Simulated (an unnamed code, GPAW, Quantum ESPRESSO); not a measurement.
# Monolayer T-NiO2: surface electronic structure, part 5 of 7

Wanted: the bands by layer, the work function or ionisation potential, and valence spectra of monolayer T-NiO2.

unnamed code, Quantum ESPRESSO 7.5 and GPAW 26.7.0; DFT, LDA+U, plane-wave PAW, default files, scalar-relativistic (the session's first sound run).

So far. Step 2 (The crystal that the slab is cut from): The starting moments died away, so the state found is non-magnetic. Step 4 (Layer-resolved bands, DOS and potential): The largest force component on a free atom is 0.014 eV/Å, so the atoms are at rest for these settings too. The starting moments died away, so the state found is non-magnetic.

## (7) Projected DOS and spectra

Level of this step: DFT, LDA+U, plane waves, ultrasoft GBRV pseudopotentials, scalar-relativistic (Quantum ESPRESSO).

projwfc.x splits the states by atom and shell, which the spectra need, since each shell has its own cross section.

projwfc.in

```
&projwfc
  prefix = 'pes'
  outdir = './tmp'
  filpdos = 'pes'
  ngauss = 0
  degauss = 0.00882
  DeltaE = 0.05
  Emin = -33.97
  Emax = 8.03
/
```

Launch:

```bash
OMP_NUM_THREADS=1 mpirun -n 4 projwfc.x -in projwfc.in > projwfc.out
```

Log:

```text
[banner, memory and clock lines left out]
Program PROJWFC v.7.5 starts

          URL

     ./tmp/pes.save/

     IMPORTANT: XC functional enforced from input :
     Exchange-correlation= PZ
                           (   1   1   0   0   0   0   0)
     Any further DFT definition will be discarded
     Please, verify this is what you really want

     Check: negative core charge=   -0.000006

     negative rho (up, down):  9.700E-04 9.695E-04

     Gaussian broadening (read from input): ngauss,degauss=   0    0.008820

     Calling projwave ....
     one sub-group per band group will be used

     linear algebra parallelized on   4 procs

  Problem Sizes
  natomwfc =           21
  nx       =           11
  nbnd     =           24
  nkstot   =           38
  npwx     =          855
  nkb      =           44

     Atomic states used for projection
     (read from pseudopotential files):

     state #   1: atom   1 (O  ), wfc  1 (l=0 m= 1)
     state #   2: atom   1 (O  ), wfc  2 (l=1 m= 1)
     state #   3: atom   1 (O  ), wfc  2 (l=1 m= 2)
     state #   4: atom   1 (O  ), wfc  2 (l=1 m= 3)
     state #   5: atom   2 (Ni ), wfc  1 (l=0 m= 1)
     state #   6: atom   2 (Ni ), wfc  2 (l=1 m= 1)
     state #   7: atom   2 (Ni ), wfc  2 (l=1 m= 2)
     state #   8: atom   2 (Ni ), wfc  2 (l=1 m= 3)
     state #   9: atom   2 (Ni ), wfc  3 (l=2 m= 1)
     state #  10: atom   2 (Ni ), wfc  3 (l=2 m= 2)
     state #  11: atom   2 (Ni ), wfc  3 (l=2 m= 3)
     state #  12: atom   2 (Ni ), wfc  3 (l=2 m= 4)
     state #  13: atom   2 (Ni ), wfc  3 (l=2 m= 5)
     state #  14: atom   2 (Ni ), wfc  4 (l=0 m= 1)
     state #  15: atom   2 (Ni ), wfc  5 (l=1 m= 1)
     state #  16: atom   2 (Ni ), wfc  5 (l=1 m= 2)
     state #  17: atom   2 (Ni ), wfc  5 (l=1 m= 3)
     state #  18: atom   3 (O  ), wfc  1 (l=0 m= 1)
     state #  19: atom   3 (O  ), wfc  2 (l=1 m= 1)
     state #  20: atom   3 (O  ), wfc  2 (l=1 m= 2)
     state #  21: atom   3 (O  ), wfc  2 (l=1 m= 3)

 k =   0.0000000000  0.0000000000  0.0000000000
==== e(   1) =  -107.23054 eV ====
     psi = 0.989*[#   5]+0.003*[#   2]+0.003*[#  19]+0.001*[#   1]+0.001*[#  18]
          +0.001*[#  14]
    |psi|^2 = 1.000
==== e(   2) =   -68.14029 eV ====
     psi = 0.498*[#   7]+0.498*[#   8]+0.002*[#  16]+0.002*[#  17]
    |psi|^2 = 1.000
==== e(   3) =   -68.14029 eV ====
     psi = 0.498*[#   7]+0.498*[#   8]+0.002*[#  16]+0.002*[#  17]
    |psi|^2 = 1.000
==== e(   4) =   -67.77918 eV ====
     psi = 0.998*[#   6]
    |psi|^2 = 1.000
==== e(   5) =   -23.65216 eV ====
     psi = 0.326*[#   1]+0.326*[#  18]+0.301*[#  14]+0.016*[#   2]+0.016*[#  19]
          +0.008*[#   9]+0.006*[#   5]
    |psi|^2 = 1.000
==== e(   6) =   -20.98491 eV ====
     psi = 0.390*[#   1]+0.390*[#  18]+0.218*[#  15]+0.002*[#   6]
    |psi|^2 = 0.999
==== e(   7) =   -10.91940 eV ====
     psi = 0.602*[#   9]+0.171*[#   2]+0.171*[#  19]+0.025*[#   1]+0.025*[#  18]
          +0.001*[#   5]
    |psi|^2 = 0.996
==== e(   8) =   -10.50328 eV ====
     psi = 0.346*[#  12]+0.346*[#  13]+0.076*[#   3]+0.076*[#   4]+0.076*[#  20]
          +0.076*[#  21]
    |psi|^2 = 0.996
==== e(   9) =   -10.50328 eV ====
     psi = 0.346*[#  12]+0.346*[#  13]+0.076*[#   3]+0.076*[#   4]+0.076*[#  20]
          +0.076*[#  21]
    |psi|^2 = 0.996
==== e(  10) =    -8.43974 eV ====
     psi = 0.412*[#  10]+0.412*[#  11]+0.029*[#   3]+0.029*[#   4]+0.029*[#  20]
          +0.029*[#  21]+0.029*[#  12]+0.029*[#  13]
    |psi|^2 = 0.998
==== e(  11) =    -8.43974 eV ====
     psi = 0.412*[#  10]+0.412*[#  11]+0.029*[#   3]+0.029*[#   4]+0.029*[#  20]
          +0.029*[#  21]+0.029*[#  12]+0.029*[#  13]
    |psi|^2 = 0.998
==== e(  12) =    -5.61424 eV ====
     psi = 0.385*[#   9]+0.273*[#   2]+0.273*[#  19]+0.023*[#  14]+0.021*[#   1]
          +0.021*[#  18]+0.003*[#   5]
    |psi|^2 = 0.998
==== e(  13) =    -5.56815 eV ====
     psi = 0.470*[#   2]+0.470*[#  19]+0.047*[#  15]+0.004*[#   1]+0.004*[#  18]

    |psi|^2 = 0.996
==== e(  14) =    -5.27202 eV ====
     psi = 0.242*[#   3]+0.242*[#   4]+0.242*[#  20]+0.242*[#  21]+0.015*[#  16]
          +0.015*[#  17]
    |psi|^2 = 0.998
==== e(  15) =    -5.27202 eV ====
     psi = 0.242*[#   3]+0.242*[#   4]+0.242*[#  20]+0.242*[#  21]+0.015*[#  16]
          +0.015*[#  17]
    |psi|^2 = 0.998
==== e(  16) =    -1.80888 eV ====
     psi = 0.144*[#   3]+0.144*[#   4]+0.144*[#  20]+0.144*[#  21]+0.124*[#  12]
          +0.124*[#  13]+0.087*[#  10]+0.087*[#  11]
    |psi|^2 = 0.998
[...]
psi = 0.144*[#   3]+0.144*[#   4]+0.144*[#  20]+0.144*[#  21]+0.124*[#  12]
          +0.124*[#  13]+0.087*[#  10]+0.087*[#  11]
[...]
psi = 0.163*[#  14]+0.031*[#   1]+0.031*[#  18]+0.007*[#   2]+0.007*[#  19]

[...]
psi = 0.097*[#  15]+0.012*[#   1]+0.012*[#  18]+0.003*[#   2]+0.003*[#  19]

[...]
psi = 0.125*[#  14]+0.023*[#   1]+0.023*[#  18]+0.005*[#   2]+0.005*[#  19]

[...]
+0.001*[#   9]
[...]
+0.001*[#   9]
[...]
k =   0.0000000000  0.0962250449  0.0000000000
[...]
+0.001*[#   1]+0.001*[#  18]
[...]
psi = 0.498*[#   7]+0.498*[#   8]+0.001*[#  16]+0.001*[#  17]
[...]
psi = 0.498*[#   7]+0.498*[#   8]+0.002*[#  16]+0.002*[#  17]
[...]
psi = 0.998*[#   6]
[...]
+0.015*[#   2]+0.015*[#  19]+0.008*[#   9]+0.006*[#   5]
[...]
+0.002*[#  11]+0.001*[#  12]+0.001*[#  13]
[...]
+0.002*[#  12]+0.002*[#  13]+0.001*[#   5]
[...]
+0.073*[#  21]+0.010*[#   2]+0.010*[#  19]+0.009*[#  15]+0.004*[#   9]
          +0.001*[#  16]+0.001*[#  17]
[...]
+0.076*[#  21]+0.001*[#  16]+0.001*[#  17]
[...]
+0.034*[#  21]+0.028*[#  12]+0.028*[#  13]
[...]
+0.037*[#  21]+0.023*[#  12]+0.023*[#  13]+0.002*[#  15]
[...]
+0.091*[#  20]+0.091*[#  21]+0.036*[#  14]+0.023*[#   1]+0.023*[#  18]
          +0.003*[#  10]+0.003*[#  11]+0.003*[#  12]+0.003*[#  13]+0.003*[#  16]
          +0.003*[#  17]+0.002*[#   5]
[...]
+0.005*[#   3]+0.005*[#   4]+0.005*[#  20]+0.005*[#  21]+0.005*[#   9]
          +0.004*[#   1]+0.004*[#  18]
[...]
+0.016*[#  17]+0.008*[#  12]+0.008*[#  13]+0.003*[#  10]+0.003*[#  11]

[...]
+0.130*[#   2]+0.130*[#  19]+0.009*[#  16]+0.009*[#  17]+0.004*[#  12]
[...]
k =   0.0000000000  0.4811252243  0.0000000000
[...]
psi = 0.497*[#   7]+0.497*[#   8]
[...]
psi = 0.498*[#   7]+0.498*[#   8]
[...]
psi = 0.997*[#   6]
[...]
+0.014*[#  20]+0.014*[#  21]+0.014*[#   9]+0.003*[#  15]
[...]
k =   0.0000000000 -0.5773502691  0.0000000000
[...]
psi = 0.497*[#   7]+0.497*[#   8]+0.001*[#   2]
[...]
psi = 0.498*[#   7]+0.498*[#   8]
[...]
psi = 0.997*[#   6]
[...]
+0.006*[#   2]+0.006*[#  19]+0.002*[#   7]+0.002*[#   8]
[...]
+0.004*[#  10]+0.004*[#  11]+0.003*[#   1]+0.003*[#  18]
[...]
+0.022*[#  18]+0.001*[#   6]+0.001*[#   7]+0.001*[#   8]
[...]
k =   0.0833333333  0.1443375673  0.0000000000
[...]
psi = 0.498*[#   7]+0.498*[#   8]
[...]
psi = 0.498*[#   7]+0.498*[#   8]+0.001*[#  16]+0.001*[#  17]
[...]
psi = 0.998*[#   6]
[...]
+0.002*[#   2]+0.002*[#  19]+0.001*[#   1]+0.001*[#  18]
[...]
+0.002*[#   3]+0.002*[#   4]+0.002*[#  20]+0.002*[#  21]
[...]
k =   0.0833333333  0.2405626122  0.0000000000
[...]
psi = 0.498*[#   7]+0.498*[#   8]
[...]
psi = 0.498*[#   7]+0.498*[#   8]+0.001*[#  16]+0.001*[#  17]
[...]
psi = 0.998*[#   6]
[...]
k =   0.0833333333  0.3367876570  0.0000000000
[...]
psi = 0.498*[#   7]+0.498*[#   8]
[...]
psi = 0.498*[#   7]+0.498*[#   8]
[...]
psi = 0.998*[#   6]
[...]
k =   0.0833333333  0.4330127019  0.0000000000
[...]
psi = 0.497*[#   7]+0.497*[#   8]
[...]
psi = 0.498*[#   7]+0.498*[#   8]
[...]
psi = 0.997*[#   6]
[...]
k =   0.0833333333  0.5292377467  0.0000000000
[...]
psi = 0.497*[#   7]+0.497*[#   8]
[...]
psi = 0.498*[#   7]+0.498*[#   8]
[...]
psi = 0.997*[#   6]
[...]
k =   0.1666666667  0.2886751346  0.0000000000
[...]
psi = 0.498*[#   7]+0.498*[#   8]
[...]
psi = 0.998*[#   6]
[...]
k =   0.1666666667  0.3849001795  0.0000000000
[...]
psi = 0.997*[#   6]
[...]
k =   0.1666666667  0.4811252243  0.0000000000
[...]
psi = 0.997*[#   6]
[...]
k =   0.1666666667  0.5773502692  0.0000000000
[...]
psi = 0.498*[#   7]+0.498*[#   8]
[...]
psi = 0.997*[#   6]
[...]
k =   0.2500000000  0.4330127019  0.0000000000
[...]
psi = 0.497*[#   7]+0.497*[#   8]
[...]
psi = 0.498*[#   7]+0.498*[#   8]
[...]
psi = 0.997*[#   6]
[...]
k =   0.2500000
[... cut ...]
1]+0.044*[#   3]+0.044*[#   4]+0.044*[#  20]
[...]
+0.007*[#  17]+0.004*[#   1]+0.004*[#  18]+0.002*[#  15]
[...]
+0.002*[#   3]+0.002*[#   4]+0.002*[#  20]+0.002*[#  21]
[...]
k =   0.0000000000  0.2886751346  0.0000000000
[...]
+0.001*[#   4]+0.001*[#  19]+0.001*[#  20]+0.001*[#  21]
[...]
psi = 0.498*[#   7]+0.498*[#   8]
[...]
psi = 0.498*[#   7]+0.498*[#   8]+0.001*[#  16]+0.001*[#  17]
[...]
psi = 0.998*[#   6]
[...]
+0.009*[#  21]+0.005*[#  15]+0.003*[#  16]+0.003*[#  17]
[...]
+0.003*[#  16]+0.003*[#  17]+0.001*[#  10]+0.001*[#  11]
[...]
+0.007*[#  16]+0.007*[#  17]
[...]
k =   0.0000000000  0.3849001794  0.0000000000
[...]
psi = 0.498*[#   7]+0.498*[#   8]
[...]
psi = 0.498*[#   7]+0.498*[#   8]
[...]
psi = 0.997*[#   6]
[...]
+0.002*[#  10]+0.002*[#  11]+0.001*[#   7]+0.001*[#   8]
[...]
+0.002*[#   2]+0.002*[#  19]
[...]
+0.005*[#  16]+0.005*[#  17]+0.001*[#   5]
[...]
+0.007*[#  16]+0.007*[#  17]+0.005*[#  12]+0.005*[#  13]
[...]
+0.006*[#  16]+0.006*[#  17]+0.001*[#   5]
[...]
+0.003*[#  17]+0.002*[#   5]
[...]
+0.008*[#  18]+0.006*[#  15]
[...]
+0.011*[#  14]+0.003*[#   2]+0.003*[#  19]
[...]
+0.003*[#   4]+0.003*[#  20]+0.003*[#  21]
[...]
+0.003*[#  21]
[...]
+0.012*[#  19]
[...]
+0.002*[#   5]
[...]
+0.005*[#  20]+0.005*[#  21]
[...]
k =   0.0000000000  0.4811252243  0.0000000000
[...]
+0.002*[#  14]
[...]
psi = 0.497*[#   7]+0.497*[#   8]
[...]
psi = 0.498*[#   7]+0.498*[#   8]
[...]
psi = 0.997*[#   6]
[...]
+0.003*[#   2]+0.003*[#  19]
[...]
+0.002*[#   5]+0.002*[#  16]+0.002*[#  17]
[...]
+0.079*[#  21]+0.003*[#  12]+0.003*[#  13]
[...]
+0.002*[#  17]
[...]
+0.016*[#  14]
[...]
+0.017*[#  15]+0.006*[#  16]+0.006*[#  17]+0.004*[#   2]+0.004*[#  19]
          +0.001*[#   5]
[...]
psi = 0.196*[#   3]+0.196*[#   4]+0.196*[#  20]+0.196*[#  21]+0.056*[#  12]
          +0.056*[#  13]+0.049*[#  16]+0.049*[#  17]+0.001*[#  10]+0.001*[#  11]

    |psi|^2 = 0.998
==== e(  14) =    -6.44576 eV ====
     psi = 0.227*[#   2]+0.227*[#  19]+0.174*[#  10]+0.174*[#  11]+0.093*[#   9]
          +0.033*[#   1]+0.033*[#  18]+0.010*[#  14]+0.004*[#  16]+0.004*[#  17]
          +0.003*[#   3]+0.003*[#   4]+0.003*[#  20]+0.003*[#  21]+0.003*[#  12]
          +0.003*[#  13]
    |psi|^2 = 0.999
==== e(  15) =    -5.63746 eV ====
     psi = 0.319*[#   2]+0.319*[#  19]+0.057*[#   3]+0.057*[#   4]+0.057*[#  20]
          +0.057*[#  21]+0.042*[#  10]+0.042*[#  11]+0.014*[#  15]+0.010*[#   1]
          +0.010*[#  18]+0.008*[#   9]+0.002*[#  14]
    |psi|^2 = 0.997
==== e(  16) =    -2.68033 eV ====
     psi = 0.228*[#   2]+0.228*[#  19]+0.115*[#  12]+0.115*[#  13]+0.103*[#  10]
          +0.103*[#  11]+0.015*[#   1]+0.015*[#  18]+0.014*[#   3]+0.014*[#   4]
          +0.014*[#  20]+0.014*[#  21]+0.014*[#   9]+0.003*[#  15]
    |psi|^2 = 0.997
==== e(  17) =    -1.94315 eV ====
     psi = 0.153*[#  10]+0.153*[#  11]+0.146*[#   3]+0.146*[#   4]+0.146*[#  20]
          +0.146*[#  21]+0.054*[#  12]+0.054*[#  13]
    |psi|^2 = 0.998
==== e(  18) =     7.18740 eV ====
     psi = 0.164*[#  15]+0.061*[#  16]+0.061*[#  17]+0.032*[#   1]+0.032*[#  18]
          +0.005*[#   2]+0.005*[#  19]
    |psi|^2 = 0.361
==== e(  19) =     7.54619 eV ====
     psi = 0.052*[#  15]+0.043*[#  14]+0.008*[#  16]+0.008*[#  17]+0.005*[#   3]
          +0.005*[#   4]+0.005*[#  20]+0.005*[#  21]+0.004*[#   1]+0.004*[#  18]

    |psi|^2 = 0.139
==== e(  20) =     8.23287 eV ====
     psi = 0.036*[#  14]+0.036*[#  16]+0.036*[#  17]+0.015*[#   1]+0.015*[#  18]
          +0.004*[#   2]+0.004*[#  19]+0.003*[#   3]+0.003*[#   4]+0.003*[#  20]
          +0.003*[#  21]+0.002*[#  15]
    |psi|^2 = 0.160
==== e(  21) =     8.99957 eV ====
     psi = 0.125*[
```

Numbers from this step:

```
gap from the DOS mesh                          : 1.85 eV
share of occupied states in no projected shell : 0.0022 of the occupied states in the window
```

Simulated valence spectra by photon energy, shown to 13 eV, since a deeper line would dwarf them at some energies; the 100 % can be that line's tail at the edge; this run's widths, added to any smearing of the DOS itself: Gaussian 0.6 eV, Lorentzian 0.1 eV plus 0.08 an eV of depth. Intensity against binding energy, zero at the valence-band maximum; values in % of the maximum within 13 eV:

```csv
binding energy (eV),21.2 eV,40.8 eV,900 eV,1486.7 eV,5950 eV
-1,2.47,2.69,1.62,1.69,2.21
0,55.5,52.9,13.3,13.3,14.2
1,95.9,98.8,46.0,47.2,55.2
2,53.2,59.3,39.3,40.8,54.7
3,43.1,56.4,56.8,57.3,62.8
4,63.9,88.8,98.8,98.7,97.3
5,44.8,63.0,71.6,71.7,70.0
6,33.9,47.0,52.4,52.6,52.5
7,15.3,20.6,21.8,22.2,26.4
8,3.08,4.24,4.77,5.03,7.00
9,1.33,1.92,2.42,2.71,4.81
10,0.791,1.24,1.81,2.19,4.87
11,0.535,0.958,1.71,2.23,5.88
12,-,0.876,1.96,2.71,8.03
```

Spectra as before, but with a recipe of its own (widths, and in some runs the light), which changes peak heights and what is resolved: Gaussian 0.6 eV, Lorentzian 0.1 eV plus 0.08 times the binding energy, unpolarised light, analyser at 60°, emission 30° from the normal, Fermi edge at 300 K; some photon energies differ too.

[end of part 5 of 7]

[Logs are printed without paths, hosts, clocks, repeated set-up lines and the standing remarks that a program may print on its own settings, such as how far it seeks lower states.]

[Hosts, paths, dates, database ids (printed as entryN), source tags and the programs' standing remarks are cut or masked in the printed files.]

[Maps of the electrostatic potential energy from the unnamed code leave out the sawtooth potential of an applied field or a dipole correction, so their vacuum need not be flat; work functions include it.]
